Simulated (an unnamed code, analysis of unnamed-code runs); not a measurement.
# N_C in C (Fd-3m), charge +1, part 2 of 2

Aim: the structure, spin and electronic states of N_C in C (Fd-3m) with charge +1. The model is a cell of 250 host atoms with 1 C taken out and 1 N put in.

unnamed code; plane-wave PAW DFT, LDA; relaxation and single points of a defect supercell at fixed charge in a uniform background.

So far: The starting structure; Relaxation, LDA.

### 3. Single point

Level of this step: plane-wave PAW DFT, LDA; single point of a charged defect supercell on the structure relaxed with LDA (unnamed code).

This run also reports how far each state near the gap is spread.

File qp1.point/input.yaml:

```yaml
crystal:
  checkpoint: "../qp1.relax_smeared.run"
  host: checkpoint
total_charge: 1
basis:
  ecutwfc: 420
  xc_grid: 2
hamiltonian:
  xc: lda
kpoints:
  mp_grid: { grid: [1, 1, 1] }
scf:
  occupations: { method: fermi_dirac, width: 0.01 }
  max_iter: 80
output:
  forces: true
  eigenvalues: true
  charged_corrections:
    epsilon: 5.87
    static_epsilon: 5.87
    defect_position: [0.45, 0.45, 0.45]
  eigenstates: { localisation: true }
  populations: true
  band_densities: [{ bands: [v1, v1] }, { bands: [c1, c1] }]
  write_density: true
  write_potential: true
  volumetric_format: npy
  elf: true
checkpoint:
  write: "../qp1.point.run"
  compress: false
  write_wavefunctions: false
  write_every: 100000
```

On the command line:

```console
> dft run input.yaml --threads 4 --pin off --max-ram 18841MiB --backend cpu --events-out ev --progress --plain --runs-dir out
```

Numbers of over 12 decimals in the logs are rounded to 6 here.

The log of the run:

```text
[...]
Warning: the atoms were moved onto the symmetric positions of the space group found under crystal.symmetry.tolerance 1.0e-5 (fractional; [...]
crystal.checkpoint: the structure is that of <dir>, a `relax` run, at its step 6: its result, under lda at a charge of 1 e; 250 atoms read, 0 with a starting moment; no density is read with it (checkpoint.read); crystal.structure_sha256 for this input is
[...]
Crystal: 250 atoms, lattice volume = 1376.614 Å³
Basis set: ecut = 420 eV, 26813 PW (Γ), exchange–correlation on 180×180×180 points (8 copies of the dense FFT grid, shifted against one another)
Bands: 750, of which v1, the nominal top of the filled ones, is band 500 counted from 1 (499 counted from 0)
Symmetry: 24 space group operations
[...]
k-points: 1
[...]
SCF iter   1: F=—  HF=-60888.068878 eV  |F-HF|=—  |Δ(HF+E_count)|=         —  Δρ=7.48e-3  dr2=4.24e-1  ethr=1.77e-3  ⟨swp⟩=5.0  Hψ=2959  notcnv=0  defer=93
[...]
SCF iter   7: F=-60887.951648 eV  HF=-60887.951648 eV  |F-HF|=5.47e-9  |Δ(HF+E_count)|=   9.73e-8  Δρ=2.35e-6  dr2=3.39e-8  ethr=1.00e-11  ⟨swp⟩=21.0  Hψ=6439  notcnv=0
SCF 1 converged in 7 iterations: F = -60887.951648 eV  dr2 = 3.39e-8
[...]
SCF converged after 7 iterations
Free energy (F): -60887.951648 eV
[...]
Internal energy: -60887.951648 eV  (E = F + TS)
E sigma→0 (E₀):  -60887.951648 eV
Fermi energy:    15.438534 eV
[...]
--- Forces (eV/Å), atoms counted from 1 ---
  atom   1  C     -0.00013509    -0.00013509    -0.00013509
  atom   2  C      0.00002295     0.00002295     0.00002295
  [... 73 atoms left out ...]
  atom  76  C     -0.00001901    -0.00053941    -0.00053941
  [... 39 atoms left out ...]
  atom 116  C     -0.00053941    -0.00001901    -0.00053941
  [... 7 atoms left out ...]
  atom 124  C     -0.00053941    -0.00053941    -0.00001901
  atom 125  C      0.00065366     0.00065366     0.00065366
  atom 126  N      0.00000000     0.00000000     0.00000000
  atom 127  C     -0.00065366    -0.00065366     0.00065366
  [... 6 atoms left out ...]
  atom 134  C      0.00001901    -0.00053941     0.00053941
  atom 135  C     -0.00065366     0.00065366    -0.00065366
  [... 38 atoms left out ...]
  atom 174  C     -0.00053941     0.00001901     0.00053941
  atom 175  C      0.00065366    -0.00065366    -0.00065366
  [... 75 atoms left out ...]
  max |Σ_I F_I| component: 1.33e-18 eV/Å
--- Charged-cell corrections in eV (Makov–Payne, q = +1.000 e, ε = 5.870) ---
[...]
E_corr1          = +0.318458  (monopole, q²α_M/2εL)
[...]
--- Band table (eV) ---
[...]
--- Löwdin populations: 250 sites ---
  site symbol       q [e]
     0      C      3.9845
     1      C      3.9847
  [... 73 atoms left out ...]
    75      C      3.9895
  [... 39 atoms left out ...]
   115      C      3.9895
  [... 7 atoms left out ...]
   123      C      3.9895
   124      C      3.8987
   125      N      4.9331
   126      C      3.8987
  [... 6 atoms left out ...]
   133      C      3.9895
   134      C      3.8987
  [... 38 atoms left out ...]
   173      C      3.9895
   174      C      3.8987
  [... 75 atoms left out ...]
  spilling = 0.003204 (of n_electrons = 1000.000000)
--- Band densities, each state counted as filled ---
  window                                       electrons  max residual (eV)  cut levels
  bands: [v1, v1]                               2.000000             1.5e-9           1
  bands: [c1, c1]                               2.000000             1.4e-4           0
```

Elapsed: 46 s, on 4 threads of Arm Neoverse V2, shared host; peak memory 2.7 GiB.

States next to the filling edge at the first k-point, on the run's own zero (eigenstates.tsv). The participation number counts the atoms that a state is spread over, of 250; bands count from 0.

| spin | band | energy (eV) | occupation | participation | largest share on | share |
| --- | --- | --- | --- | --- | --- | --- |
| both | 494 | 12.290 | 2.00 | 162.6 | C21 | 0.01 |
| both | 495 | 12.290 | 2.00 | 162.5 | C105 | 0.01 |
| both | 496 | 12.290 | 2.00 | 155.9 | C121 | 0.01 |
| both | 497 | 13.616 | 2.00 | 243.1 | C32 | 0.01 |
| both | 498 | 13.616 | 2.00 | 243.4 | C202 | 0.01 |
| both | 499 | 13.616 | 2.00 | 243.7 | C8 | 0.01 |
| both | 500 | 17.250 | 0.00 | 41.7 | N126 | 0.09 |
| both | 501 | 17.737 | 0.00 | 157.2 | N126 | 0.03 |
| both | 502 | 17.737 | 0.00 | 155.3 | N126 | 0.03 |
| both | 503 | 17.737 | 0.00 | 154.0 | N126 | 0.03 |
| both | 504 | 17.806 | 0.00 | 228.0 | C86 | 0.01 |

Under LDA at the zone centre alone, the highest filled state is spread over 244 of 250 atoms, and the lowest empty one, 3.63 eV above it, is spread over 42 of 250 atoms.

Löwdin populations of the atoms near the centre, and their excess over far atoms of the same element, which can also hold differences between inequivalent host sites (the log counts sites from 0):

| atom | distance from the centre (Å) | electrons | excess |
| --- | --- | --- | --- |
| N126 | 0.00 | 4.933 | - |
| C125 | 1.54 | 3.899 | -0.086 |
| C135 | 1.54 | 3.899 | -0.086 |
| C175 | 1.54 | 3.899 | -0.086 |
| C127 | 1.54 | 3.899 | -0.086 |
| C124 | 2.49 | 3.990 | 0.005 |
| C76 | 2.49 | 3.990 | 0.005 |
| C116 | 2.49 | 3.990 | 0.005 |

Smooth density of the highest filled band in the ac plane at fractional y = 0.450, through the centre, with atoms of C and N within 0.45 Å of it.

Values in units of 1e-3 Å⁻³, 13 rows by 16 columns, each cell a mean:
```
2.1 0.5 1.0 2.1 0.7 0.9 2.2 0.8 0.7 2.3 1.4 0.5 2.0 1.9 0.4 1.3
3.9 2.0 0.5 3.2 2.7 0.5 2.5 3.3 0.8 1.8 4.1 1.1 1.2 4.3 1.5 0.7
3.4 2.3 1.9 2.7 2.7 2.2 2.3 2.6 2.6 2.7 2.9 2.6 2.8 3.3 2.4 2.4
2.8 0.5 0.3 1.7 0.6 0.2 1.6 0.8 0.2 1.9 1.9 0.2 1.5 2.7 0.3 0.8
4.1 3.0 1.1 2.6 2.8 0.9 1.8 3.1 1.5 1.8 4.2 2.3 1.7 4.7 2.8 1.4
2.4 0.9 1.3 2.0 0.8 0.9 1.1 0.8 1.0 2.0 1.3 1.1 2.3 2.0 1.0 2.0
3.8 1.2 0.3 2.3 1.5 0.1 1.3 1.7 0.1 1.3 2.4 0.3 1.1 3.8 0.7 0.6
3.3 3.1 1.8 2.1 2.4 1.4 1.2 2.5 0.9 1.4 2.4 1.8 1.8 3.4 2.9 1.9
2.7 0.4 0.6 2.4 0.6 0.3 1.4 0.6 0.1 1.3 0.8 0.2 1.5 1.9 0.3 1.1
4.8 3.1 0.9 3.4 3.6 1.0 1.8 3.0 1.1 1.5 3.2 1.2 1.3 4.6 2.1 0.9
2.6 1.8 1.9 2.3 1.7 1.8 1.9 1.2 1.4 2.1 1.5 1.0 1.9 2.2 1.5 1.9
3.4 0.8 0.4 3.1 1.3 0.2 2.2 1.6 0.2 1.5 2.0 0.2 1.0 2.6 0.4 0.7
4.6 4.0 1.8 3.7 4.6 2.3 2.7 4.2 2.7 2.5 4.3 2.8 2.2 4.6 3.0 1.8
```
Columns run along a (12.5 Å), rows up along c (12.5 Å). Atoms in or near the plane, at fractional coordinates: C at (0.05, 0.05), C at (0.05, 0.25), C at (0.05, 0.45), C at (0.05, 0.65), C at (0.05, 0.85), C at (0.25, 0.05), C at (0.25, 0.25), C at (0.25, 0.45), C at (0.25, 0.65), C at (0.25, 0.85), C at (0.45, 0.05), C at (0.45, 0.25), N at (0.45, 0.45), C at (0.45, 0.65) and more.

Smooth density of the lowest empty band in the ac plane at fractional y = 0.450, through the centre, with atoms of C and N within 0.45 Å of it.

Ten steps, logarithmic in the rise over the least value, from '0' (0.00 Å⁻³) to '9' (0.25 Å⁻³), each cell a mean:
```
00000000000000111100011101110001111
00000000000000001111000100100011111
00210000000001200111110000000022110
00220001111000221000011000000011000
01110122111122111100000000111000000
10000233100013320000011100011000011
00000022101111221000000100000000011
00100000001332000000010001000000010
00210221011122011012101100110010011
00000343023333333213430000010011001
00000133113445544321332000000011100
01000011013312554233111000001001110
00210100023424899623431001001100111
01220232002344599834531002321221011
00120133101224546524521211331021000
00000012101232343224422321022000000
00000001100122134333431221001100000
00000000111000012211121000001100000
00000000001122200012210002221100000
00000000000013321013442002332000000
00000000000000110001121000110000000
00000000000001221000001000001221000
00000000000001221100001100001221000
00000000000000000000000000000000000
```
Columns run along a (12.5 Å), rows up along c (12.5 Å). Atoms in or near the plane, at fractional coordinates: C at (0.05, 0.05), C at (0.05, 0.25), C at (0.05, 0.45), C at (0.05, 0.65), C at (0.05, 0.85), C at (0.25, 0.05), C at (0.25, 0.25), C at (0.25, 0.45), C at (0.25, 0.65), C at (0.25, 0.85), C at (0.45, 0.05), C at (0.45, 0.25), N at (0.45, 0.45), C at (0.45, 0.65) and more.

Valence density in the ac plane at fractional y = 0.450, through the centre, with atoms of C and N within 0.45 Å of it. It is the smooth field of the valence electrons, not physical close to the nuclei.

Values in e/Å³, 13 rows by 16 columns, each cell a mean:
```
1.0 0.4 0.7 1.1 0.5 0.6 1.1 0.6 0.5 1.0 0.7 0.4 0.9 0.9 0.4 0.8
1.5 1.0 0.4 1.4 1.2 0.4 1.2 1.4 0.5 0.9 1.5 0.6 0.7 1.6 0.8 0.5
1.3 1.1 1.0 1.2 1.2 1.0 1.2 1.2 1.0 1.2 1.2 1.1 1.1 1.3 1.1 1.1
1.2 0.4 0.4 1.2 0.5 0.3 1.1 0.7 0.3 0.9 0.9 0.3 0.7 1.1 0.3 0.6
1.6 1.4 0.7 1.4 1.5 0.8 1.2 1.7 0.9 1.0 1.7 1.0 0.9 1.7 1.2 0.8
1.0 0.6 0.8 1.1 0.7 0.7 1.1 0.7 0.7 1.1 0.8 0.6 1.0 0.9 0.6 0.9
1.4 0.7 0.4 1.3 0.9 0.3 1.5 1.7 0.3 0.9 1.3 0.4 0.7 1.4 0.5 0.5
1.4 1.3 1.0 1.3 1.4 1.1 1.3 2.3 1.2 1.1 1.4 1.2 1.1 1.4 1.3 1.0
1.1 0.4 0.5 1.1 0.5 0.4 1.1 0.6 0.3 1.0 0.8 0.3 0.8 1.0 0.3 0.7
1.6 1.2 0.6 1.4 1.4 0.6 1.2 1.6 0.7 1.0 1.7 0.8 0.8 1.7 1.0 0.6
1.1 0.9 1.0 1.2 0.9 0.9 1.2 0.9 0.9 1.1 1.0 0.9 1.1 1.1 0.9 1.0
1.3 0.5 0.4 1.2 0.7 0.3 1.1 0.9 0.3 0.9 1.1 0.3 0.7 1.2 0.4 0.5
1.5 1.5 0.9 1.4 1.6 1.0 1.2 1.6 1.1 1.1 1.6 1.2 1.0 1.6 1.3 0.9
```
Columns run along a (12.5 Å), rows up along c (12.5 Å). Atoms in or near the plane, at fractional coordinates: C at (0.05, 0.05), C at (0.05, 0.25), C at (0.05, 0.45), C at (0.05, 0.65), C at (0.05, 0.85), C at (0.25, 0.05), C at (0.25, 0.25), C at (0.25, 0.45), C at (0.25, 0.65), C at (0.25, 0.85), C at (0.45, 0.05), C at (0.45, 0.25), N at (0.45, 0.45), C at (0.45, 0.65) and more.

From the caveats of place-levels on the LDA run of this state at the zone centre alone, each cut to its opening words:

- charge +1: it parts from the run at its places by a charge that spreads by about 2.1 Å along one vector (1.8 Å or more is wide), by its potential at epsilon 5.87, taken [...]
- charge +1: its only k-point is the zone centre, where a defect's energies can be off by tenths of an eV or more

### 4. Summary of results

```json
{
  "charge": "+1",
  "total moment": "none, the run has no spin polarisation",
  "energy gained in the first finished relaxation of this state as set up": "15.01 eV, from the randomly displaced start",
  "largest displacement from the ideal sites": "0.01 Å",
  "neighbours of N126": "C 1.54, C 1.54, C 1.54, C 1.54, C 2.49, C 2.49, C 2.49, C 2.49, C 2.49, C 2.49, C 2.49, C 2.49, C 2.49, C 2.49 Å",
  "move of N126 off its site": "0.00 Å",
  "highest filled state at the first k-point": "spread over 244 of 250 atoms",
  "lowest empty state at the first k-point": "3.63 eV above it, spread over 42 of 250 atoms"
}
```

**Reading.** At charge +1 the cell relaxes by 15.01 eV from its start (a figure that depends in part on that start) in its first finished relaxation; after the last one (LDA) atoms stand up to 0.01 Å from the ideal sites; at the first k-point the highest filled state is spread over 244 of 250 atoms and the lowest empty one lies 3.63 eV above it. place-levels (LDA) holds charge +1 at 0 μB, and puts (+1/0) at 3.33 eV above the valence top, with a gap of 4.16 eV. The energy fell by 15.011 eV from the randomly displaced start; against the sites as typed, C175 ends farthest off, by 0.01 Å, once the mean shift is taken out. Against a neutral run at the same places, place-levels reads the difference in charge as wide (2.12 Å where it is widest against the cell, wide from 1.77 Å); the carrier so read can be that of either run. What this leaves open: LDA makes the gap too small and tends to spread out bound carriers.

[Logs are printed without paths, hosts, clocks, repeated set-up lines and the standing remarks that a program may print on its own settings, such as how far it seeks lower states.]

[Hosts, paths, dates, database ids (printed as entryN), source tags and the programs' standing remarks are cut or masked in the printed files.]

[A defect's name tells the site on which it was built; relaxed atoms can leave that site.]

[For some hosts the program warned that the k-mesh of the response run may be too coarse for force constants and the static dielectric constant; such warnings are not shown here.]
